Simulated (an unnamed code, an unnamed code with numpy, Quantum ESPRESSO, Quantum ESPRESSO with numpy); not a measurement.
## Quantum ESPRESSO and the unnamed code on the carriers of TlCl

Wanted: the same band-edge quantities of TlCl from two programs at one cell.

Main program and level: Quantum ESPRESSO 7.5 and the unnamed code; DFT LDA, scalar-relativistic, plane waves, PseudoDojo norm-conserving pseudopotentials.

This is a report of a sequence of runs, with most program output left out.

### 1. Set-up

The structure is cubic, space group Fm-3m (No. 225). Conventional cell: a = 6.194 Å, b = 6.194 Å, c = 6.194 Å, α = 90.00°, β = 90.00°, γ = 90.00°. Nearest to Tl lie 6 Cl at 3.10 Å. Nearest to Cl lie 6 Tl at 3.10 Å. Farther neighbours and most contacts between anions are not listed.

Coordinates:

```cif
data_structure
_symmetry_space_group_name_H-M 'Fm-3m'
_symmetry_Int_Tables_number 225
_cell_length_a 6.1938
_cell_length_b 6.1938
_cell_length_c 6.1938
_cell_angle_alpha 90.000
_cell_angle_beta 90.000
_cell_angle_gamma 90.000
_cell_volume 237.62
loop_
_atom_site_label
_atom_site_type_symbol
_atom_site_symmetry_multiplicity
_atom_site_Wyckoff_symbol
_atom_site_fract_x
_atom_site_fract_y
_atom_site_fract_z
_atom_site_occupancy
Tl1 Tl 4 a 0.00000 0.00000 0.00000 1
Cl1 Cl 4 b 0.50000 0.00000 0.00000 1
```

### 2. Ground state, Quantum ESPRESSO

The self-consistent density of the unstrained cell, on which its band runs build.

scf.in reads:

```
 &control
    calculation='scf',
    prefix='x',
    outdir='./tmp',
    pseudo_dir='./pseudo',
    tprnfor=.true.,
    tstress=.true.,
 /
 &system
    ibrav=0,
    nat=2,
    ntyp=2,
    ecutwfc=62.0,
    occupations='fixed',
    nbnd=12,
 /
 &electrons
    conv_thr=1.0d-12,
    mixing_beta=0.7,
    electron_maxstep=100,
 /
ATOMIC_SPECIES
 Tl    204.3800  Tl.upf
 Cl     35.4500  Cl.upf
CELL_PARAMETERS angstrom
     0.000000000    3.096905610    3.096905610
     3.096905610    0.000000000    3.096905610
     3.096905610    3.096905610    0.000000000
ATOMIC_POSITIONS crystal
 Tl     0.000000000   0.000000000   0.000000000
 Cl     0.500000000   0.500000000   0.500000000
K_POINTS automatic
 6 6 6 0 0 0
```

The run is started by

```bash
$ OMP_NUM_THREADS=1 mpirun -n 4 pw.x -nk 4 -in scf.in > scf.out
```

This step gave:

| Property | Result |
| --- | --- |
| free energy | -2099.0777 eV |
| energy per atom | -1049.5389 eV |
| volume per atom | 29.70 Å³ |
| pressure | -0.016 GPa |
| gap on the ground-state mesh | 1.730 eV |

At this level the gap is 1.73 eV on the k-mesh of the self-consistent run, which can miss the band edges.

### 3. Bands over the whole zone, Quantum ESPRESSO

Transport needs the bands over the whole zone. They are solved at fixed density on 18×18×18 points, with empty bands.

nscf.in reads:

```
 &control
  verbosity = 'high'
    calculation='nscf',
    prefix='x',
    outdir='./tmp',
    pseudo_dir='./pseudo',
 /
 &system
  nbnd = 18
    ibrav=0,
    nat=2,
    ntyp=2,
    ecutwfc=62.0,
    occupations='fixed',
 /
 &electrons
  diago_full_acc = .true.
  diago_thr_init = 1.0d-9
    conv_thr=1.0d-12,
    mixing_beta=0.7,
    electron_maxstep=100,
 /
ATOMIC_SPECIES
 Tl    204.3800  Tl.upf
 Cl     35.4500  Cl.upf
CELL_PARAMETERS angstrom
     0.000000000    3.096905610    3.096905610
     3.096905610    0.000000000    3.096905610
     3.096905610    3.096905610    0.000000000
ATOMIC_POSITIONS crystal
 Tl     0.000000000   0.000000000   0.000000000
 Cl     0.500000000   0.500000000   0.500000000
K_POINTS automatic
 18 18 18 0 0 0
```

The run is started by

```bash
$ OMP_NUM_THREADS=1 mpirun -n 4 pw.x -nk 4 -in nscf.in > nscf.out
```

This step gave:

| Item | Value |
| --- | --- |
| gap on the band mesh | 1.730 eV |

### 4. Effective masses, Quantum ESPRESSO

The curvature is taken from levels at small steps around each extremum, in 13 directions and at two step lengths.

bands.in, as its differences from nscf.in of step 3:

```diff
@@ -2,3 +2,3 @@
   verbosity = 'high'
-    calculation='nscf',
+    calculation='bands',
     prefix='x',
@@ -32,3 +32,12 @@
  Cl     0.500000000   0.500000000   0.500000000
-K_POINTS automatic
- 18 18 18 0 0 0
+K_POINTS crystal
+ 106
+   0.000000000  0.000000000 -0.500000000 1
+   0.000000000  0.019715513 -0.480284487 1
+   0.019715513  0.000000000 -0.480284487 1
+   0.019715513  0.019715513 -0.500000000 1
+   0.013940973  0.013940973 -0.472118053 1
+  -0.013940973  0.013940973 -0.500000000 1
+   0.013940973  0.027881947 -0.486059027 1
+  -0.013940973  0.000000000 -0.486059027 1
+      [... 98 more points cut here ...]
```

The run is started by

```bash
$ OMP_NUM_THREADS=1 mpirun -n 4 pw.x -nk 4 -in bands.in > bands.out
```

Numbers from this step:

```yaml
gap: 1.730 eV
least_direct_gap_at_the_extrema: 1.730 eV
```

Principal masses from central differences at 0.008 and 0.03 1/Å; none where several bands meet, where no mass tensor could be fitted or where the gap at the point is too small for a parabola; 0.04 and 0.08 1/Å away from Γ, extrapolated to zero step, since the plane-wave count jumps with k. Band extrema:

| band | point | k1 | k2 | k3 | valleys in the zone | degeneracy | E - E_VBM (eV) | direct gap there (eV) | m1 (m_e) | m2 (m_e) | m3 (m_e) | DOS mass of one valley (m_e) | conductivity mass (m_e) | non-parabolicity (1/eV) |
| --- | --- | --- | --- | --- | --- | --- | --- | --- | --- | --- | --- | --- | --- | --- |
| conduction | L | 0 | 0 | -0.5 | 4 | 1 | 1.73 | 1.73 | 0.228 | 0.334 | 0.334 | 0.294 | 0.289 | - |
| valence | L | 0 | 0 | -0.5 | 4 | 1 | 0 | 1.73 | 0.302 | 0.372 | 0.372 | 0.347 | 0.345 | - |

Cartesian directions of the cell. Directional masses, by row:

| band | point | branch from the edge | offset from the edge (eV) | m along 100 (m_e) | m along 010 (m_e) | m along 001 (m_e) | m along 110 (m_e) | m along 101 (m_e) | m along 011 (m_e) | m along 111 (m_e) |
| --- | --- | --- | --- | --- | --- | --- | --- | --- | --- | --- |
| conduction | L | 1 | 0 | 0.289 | 0.289 | 0.289 | 0.254 | 0.333 | 0.333 | 0.317 |
| valence | L | 1 | 0 | 0.346 | 0.346 | 0.346 | 0.322 | 0.372 | 0.372 | 0.362 |

The refined gap is 1.730 eV, within a few meV of the value on the ground-state mesh. Spin–orbit coupling is left out, and with these heavy atoms it can move the edges and change the masses.

### 5. Transport from the interpolated bands, Quantum ESPRESSO

Boltzmann transport with one relaxation time: doping only moves the chemical potential, and τ drops out of the Seebeck and Hall coefficients.

This step: DFT LDA, scalar-relativistic, plane waves, PseudoDojo norm-conserving pseudopotentials (Quantum ESPRESSO with numpy post-processing).

Numbers from this step:

- hole density-of-states mass at 300 K: 0.913 m_e, all valleys
- electron density-of-states mass at 300 K: 0.754 m_e, all valleys; rough where light
- gap used: 1.730 eV

Mean of the diagonal. Table of Seebeck coefficient by n-type doping:

| n-type doping (cm^-3) | 300 K (μV/K) | 600 K (μV/K) | 900 K (μV/K) |
| --- | --- | --- | --- |
| 1.0e17 | -655 | -749 | -805 |
| 1.0e18 | -457 | -551 | -607 |
| 3.0e18 | -364 | -456 | -512 |
| 1.0e19 | -263 | -354 | -409 |
| 3.0e19 | -178 | -263 | -317 |
| 1.0e20 | -100 | -170 | -220 |
| 3.0e20 | -53.2 | -101 | -142 |
| 1.0e21 | -26.6 | -53.2 | -79.2 |

Mean of the diagonal. The Seebeck coefficient by p-type doping:

| p-type doping (cm^-3) | 300 K (μV/K) | 600 K (μV/K) | 900 K (μV/K) |
| --- | --- | --- | --- |
| 1.0e17 | 679 | 774 | 835 |
| 1.0e18 | 481 | 576 | 638 |
| 3.0e18 | 387 | 482 | 543 |
| 1.0e19 | 286 | 379 | 440 |
| 3.0e19 | 198 | 287 | 347 |
| 1.0e20 | 116 | 193 | 249 |
| 3.0e20 | 64 | 121 | 170 |
| 1.0e21 | 34.1 | 69.8 | 106 |

Settings: bands on 18×18×18 points, 1247 star functions (5 a point), sums on 108×108×108; no shift of the gap.

The thermal density-of-states mass of electrons, 0.75 mₑ, agrees with 0.74 mₑ from the curvature and the valley count.

### 6. Deformation potentials, Quantum ESPRESSO

Levels of different cells share no zero. Differences between bands need none; single edges are taken against the potential at the nuclei.

Numbers from this step:

```
bulk modulus                            : 29.6 GPa
conduction volume potential             : -0.037 eV, from the electrostatic potential at the nuclei
valence volume potential                : -4.366 eV, from the electrostatic potential at the nuclei
C11                                     : 66.8 GPa
C12                                     : 10.8 GPa
C44                                     : 2.8 GPa
Ξu of the L valleys                     : 3.938 eV, Herring-Vogt Xi_u of that conduction valley
effective acoustic potentials           : 2.98 eV, electrons, as the scattering model takes them: the volume part, with a shear part where a uniaxial potential or b and d were obtained; below cubic symmetry the r.m.s. over the strain directions that were run, each counted once
volume deformation potential of the gap : 4.329 eV, dE_gap/dlnV
pressure coefficient of the gap         : -146.4 meV/GPa
```

Central differences at +-0.01; hydro per unit volume strain; trig: xy = yz = xz; mean over a degenerate set; potential at the nuclei: smooth potential under a Gaussian of 0.2 Å, mean over atoms; neither reference gives absolute potentials. Deformation, by row:

| strain | band | point | kx (Å⁻¹) | ky (Å⁻¹) | kz (Å⁻¹) | dE/d(strain), from the electrostatic potential at the nuclei (eV) | the same from the deepest semicore band (eV) | lowest branch less the mean (eV) | highest branch less the mean (eV) |
| --- | --- | --- | --- | --- | --- | --- | --- | --- | --- |
| hydro | conduction | L | 0.507 | -0.507 | 0.507 | -0.037 | - | - | - |
| hydro | valence | L | 0.507 | -0.507 | 0.507 | -4.366 | - | - | - |
| zz | conduction | L | 0.507 | -0.507 | 0.507 | -0.034 | - | - | - |
| zz | valence | L | 0.507 | -0.507 | 0.507 | -4.369 | - | - | - |
| trig | conduction | L | 0.507 | -0.507 | 0.507 | -2.636 | - | - | - |
| trig | conduction | L | -0.507 | -0.507 | -0.507 | 7.865 | - | - | - |
| trig | valence | L | 0.507 | -0.507 | 0.507 | -1.436 | - | - | - |
| trig | valence | L | -0.507 | -0.507 | -0.507 | 4.303 | - | - | - |

One per cent more volume, by uniform scaling, moves the gap of 1.73 eV by +43 meV.

### 7. Zone-centre phonons and dielectric response, Quantum ESPRESSO

The response to fields and displacements at Γ gives ε∞, the Born charges and the optical modes.

This step: DFT LDA, scalar-relativistic, plane waves, PseudoDojo norm-conserving pseudopotentials (Quantum ESPRESSO 7.5).

ph.in reads:

```
phonons
 &inputph
    prefix='x',
    outdir='./tmp',
    fildyn='g.dyn',
    tr2_ph=1.0d-16,
    epsil=.true.,
 /
0.000000000 0.000000000 0.000000000
```

scf.in is that of step 2.

The run is started by

```bash
$ OMP_NUM_THREADS=1 mpirun -n 4 ph.x -nk 4 -in ph.in > ph.out
```

This step gave:

| Quantity | Value |
| --- | --- |
| Γ frequencies | 3.68, 3.68, 3.68, 90.28, 90.28, 90.28 cm⁻¹ (negative: imaginary), no sum rule, no LO-TO term |
| Γ symmetry | T_1u G_15 G_4- I, T_1u G_15 G_4- I, T_1u G_15 G_4- I, T_1u G_15 G_4- I, T_1u G_15 G_4- I, T_1u G_15 G_4- I |

ε∞:

```
5.28 0.00 0.00
0.00 5.28 0.00
0.00 0.00 5.28
```

Born charge (rows field, columns displacement), before the sum rule (e), principal values of the symmetric part by kind of site:

| atom | atoms with these values | low | middle | high | mean |
| --- | --- | --- | --- | --- | --- |
| Tl1 | 1 | 1.90 | 1.90 | 1.90 | 1.90 |
| Cl2 | 1 | -1.91 | -1.91 | -1.91 | -1.91 |

In full for Cl2:

```
-1.91  0.00  0.00
 0.00 -1.91  0.00
 0.00  0.00 -1.91
```

Normalised displacements of the dynamical-matrix file; no sum rule. The modes at Γ (shares of kinetic energy by element, %):

| mode | frequency (cm⁻¹) | symmetry | Tl % | Cl % |
| --- | --- | --- | --- | --- |
| 1 | 3.7 | T_1u G_15 G_4- I | 85 | 15 |
| 2 | 3.7 | T_1u G_15 G_4- I | 85 | 15 |
| 3 | 3.7 | T_1u G_15 G_4- I | 85 | 15 |
| 4 | 90.3 | T_1u G_15 G_4- I | 15 | 85 |
| 5 | 90.3 | T_1u G_15 G_4- I | 15 | 85 |
| 6 | 90.3 | T_1u G_15 G_4- I | 15 | 85 |

Displacements in mode 5 (90.3 cm⁻¹), the largest set to 1:
```
Tl1 -0.16 -0.07 -0.17
Cl2  0.92  0.40  1.00
```

The ε∞ is isotropic, 5.28. Mean Born charge (rows field, columns displacement), before the sum rule: Tl1 1.90, Cl2 -1.91 e.

### 8. Modes, infrared intensities and the static constant, Quantum ESPRESSO

The dynamical matrix is diagonalised with the sum rule, and the modes' dipoles give the ionic part of the static constant.

dynmat.in reads:

```
 &input
    fildyn='g.dyn',
    asr='simple',
    fileig='dynmat.eig',
    lperm=.true.,
 /
```

The run is started by

```bash
$ dynmat.x -in dynmat.in > dynmat.out
```

Numbers from this step:

- frequencies: 0, 0, 0, 90.06, 90.06, 90.06 cm⁻¹

Unit eigenvectors of the mass-weighted matrix after the sum rule; no LO-TO term. Modes at Γ, with each element's share of the kinetic energy:

| mode | frequency (cm⁻¹) | symmetry | Tl % | Cl % |
| --- | --- | --- | --- | --- |
| 1 | 0.0 | T_1u G_15 G_4- I | 85 | 15 |
| 2 | 0.0 | T_1u G_15 G_4- I | 85 | 15 |
| 3 | 0.0 | T_1u G_15 G_4- I | 85 | 15 |
| 4 | 90.1 | T_1u G_15 G_4- I | 15 | 85 |
| 5 | 90.1 | T_1u G_15 G_4- I | 15 | 85 |
| 6 | 90.1 | T_1u G_15 G_4- I | 15 | 85 |

Each mode apart, no LO-TO term. Infrared lines, with heights relative to the strongest:

| position (cm⁻¹) | lines merged | label | IR intensity, relative |
| --- | --- | --- | --- |
| 90 | 3 | T_1u G_15 G_4- I | 100 |

ε₀ (ions relaxed, fixed cell):

```
17.52  0.00  0.00
 0.00 17.52  0.00
 0.00  0.00 17.52
```

The highest mode in this list at Γ, 90.1 cm⁻¹, is mostly motion of Cl (85 % of the kinetic energy). The infrared spectrum is led by the line at 90 cm⁻¹ (T_1u G_15 G_4- I).

### 9. Bands over the whole zone, the unnamed code

This step: DFT LDA, scalar-relativistic, plane waves, PseudoDojo norm-conserving pseudopotentials (unnamed code).

input.yaml reads:

```yaml
crystal:
  lattice:
    - [0.0, 3.09690561, 3.09690561]
    - [3.09690561, 0.0, 3.09690561]
    - [3.09690561, 3.09690561, 0.0]
  atoms:
    - { symbol: Tl, position: [0.0, 0.0, 0.0] }
    - { symbol: Cl, position: [0.5, 0.5, 0.5] }
kpoints:
  mp_grid: { grid: [8, 8, 8] }
  band_path:
    path:
      - [[0.0, 0.0, 0.0], [0.5, 0.0, 0.5], [0.625, 0.25, 0.625]]
      - [[0.375, 0.375, 0.75], [0.0, 0.0, 0.0], [0.5, 0.5, 0.5], [0.5, 0.25, 0.75], [0.5, 0.0, 0.5]]
    npoints: 8
hamiltonian:
  xc: lda
  pseudopotentials: { kind: nc, accuracy: standard }
scf:
  occupations: { method: gaussian, width: 0.01 }
  n_extra_bands: 8
output:
  eigenvalues: true
  boltztrap: { nscf_kmesh: [18, 18, 18] }
basis:
  ecutwfc: 843.55
checkpoint:
  read: start.run
  write: ck
  compress: false
  write_wavefunctions: false
  write_every: 100000
```

The run is started by

```bash
$ dft run input.yaml --threads 4 --pin off --max-ram 9216MiB --backend cpu --events-out ev --progress --plain --runs-dir out
```

Elapsed: 4.4 s, on 4 threads; peak memory 0.49 GiB.

This step gave:

| Item | Value |
| --- | --- |
| free energy | -2099.0751 eV |
| energy per atom | -1049.5375 eV |
| direct gap on the ground-state mesh | 1.730 eV |

The electronic bands at the labelled points (eV, zero at the Fermi level of the run; v1 is the highest filled band, c1 the lowest empty one):

| point | v4 | v3 | v2 | v1 | c1 | c2 | c3 | c4 |
| --- | --- | --- | --- | --- | --- | --- | --- | --- |
| Γ | -5.33 | -3.32 | -3.32 | -3.32 | 6.12 | 6.12 | 6.12 | 7.56 |
| halfway | -5.95 | -3.59 | -3.59 | -2.25 | 2.74 | 5.22 | 5.22 | 5.71 |
| X | -4.87 | -4.82 | -3.90 | -3.90 | 4.00 | 4.91 | 5.38 | 5.38 |
| halfway | -5.25 | -4.80 | -3.81 | -3.39 | 3.97 | 4.20 | 5.12 | 5.96 |
| U | -5.81 | -4.60 | -3.59 | -2.60 | 3.15 | 3.90 | 4.53 | 6.94 |
| jump to K | -5.81 | -4.60 | -3.59 | -2.60 | 3.15 | 3.90 | 4.53 | 6.94 |
| halfway | -6.25 | -3.70 | -3.05 | -1.73 | 2.34 | 4.00 | 4.30 | 8.33 |
| Γ | -5.33 | -3.32 | -3.32 | -3.32 | 6.12 | 6.12 | 6.12 | 7.56 |
| halfway | -6.20 | -3.20 | -3.20 | -2.13 | 2.93 | 4.45 | 4.45 | 7.39 |
| L | -6.75 | -3.06 | -3.06 | -0.86 | 0.86 | 3.46 | 3.46 | 8.30 |
| halfway | -6.38 | -3.81 | -3.45 | -1.67 | 1.93 | 3.81 | 3.90 | 8.67 |
| W | -5.67 | -4.39 | -4.39 | -2.06 | 3.16 | 3.91 | 3.91 | 8.69 |
| halfway | -5.39 | -4.73 | -4.04 | -2.90 | 3.94 | 4.22 | 4.24 | 6.70 |
| X | -4.87 | -4.82 | -3.90 | -3.90 | 4.00 | 4.91 | 5.38 | 5.38 |

On this path the gap is direct, 1.73 eV, with the valence top at L and the conduction bottom at L.

### 10. Effective masses, the unnamed code

input.yaml, the sections that differ from step 9:

```yaml
kpoints:
  mp_grid: { grid: [8, 8, 8] }
output:
  eigenvalues: true
  eigenstates:
    kpoints:
      - [0.0, 0.0, -0.5]
      - [0.0, 0.003943103, -0.496056897]
      - [0.003943103, 0.0, -0.496056897]
      - [0.003943103, 0.003943103, -0.5]
      - [0.002788195, 0.002788195, -0.494423611]
      - [-0.002788195, 0.002788195, -0.5]
      - [0.002788195, 0.005576389, -0.497211805]
      - [-0.002788195, 0.0, -0.497211805]
      [... 98 more points cut here ...]
# crystal, hamiltonian, scf, basis, checkpoint: as in step 9
```

Wall time 2.5 s (4 threads); peak memory 0.39 GiB.

Numbers from this step:

| Item | Value |
| --- | --- |
| gap | 1.73 eV |
| least direct gap at the extrema | 1.73 eV |

Principal masses from central differences at 0.008 and 0.03 1/Å; none where several bands meet, where no mass tensor could be fitted or where the gap at the point is too small for a parabola. Band extrema:

| band | point | k1 | k2 | k3 | valleys in the zone | degeneracy | E - E_VBM (eV) | direct gap there (eV) | m1 (m_e) | m2 (m_e) | m3 (m_e) | DOS mass of one valley (m_e) | conductivity mass (m_e) | non-parabolicity (1/eV) |
| --- | --- | --- | --- | --- | --- | --- | --- | --- | --- | --- | --- | --- | --- | --- |
| conduction | L | 0 | 0 | -0.5 | 4 | 1 | 1.73 | 1.73 | 0.227 | 0.334 | 0.334 | 0.294 | 0.289 | - |
| valence | L | 0 | 0 | -0.5 | 4 | 1 | 0 | 1.73 | 0.302 | 0.371 | 0.371 | 0.347 | 0.345 | - |

Cartesian directions of the cell. Directional masses, by row:

| band | point | branch from the edge | offset from the edge (eV) | m along 100 (m_e) | m along 010 (m_e) | m along 001 (m_e) | m along 110 (m_e) | m along 101 (m_e) | m along 011 (m_e) | m along 111 (m_e) |
| --- | --- | --- | --- | --- | --- | --- | --- | --- | --- | --- |
| conduction | L | 1 | 0 | 0.289 | 0.289 | 0.289 | 0.254 | 0.333 | 0.333 | 0.317 |
| valence | L | 1 | 0 | 0.345 | 0.345 | 0.345 | 0.322 | 0.371 | 0.371 | 0.362 |

The refined gap is 1.730 eV, within a few meV of the value on the ground-state mesh. Spin–orbit coupling is left out, and with these heavy atoms it can move the edges and change the masses.

### 11. Transport from the interpolated bands, the unnamed code

This step: DFT LDA, scalar-relativistic, plane waves, PseudoDojo norm-conserving pseudopotentials (unnamed code with numpy post-processing).

This step gave:

```
electron density-of-states mass at 300 K : 0.757 m_e, all valleys; rough where light
gap used                                 : 1.73 eV
```

(Part 1 of 2 ends here.)

[Launcher and loader lines and one remark on files are left out of these logs.]

[Logs are printed without paths, hosts, clocks, repeated set-up lines and the standing remarks that a program may print on its own settings, such as how far it seeks lower states.]

[Hosts, paths, dates, database ids (printed as entryN), source tags and the programs' standing remarks are cut or masked in the printed files.]
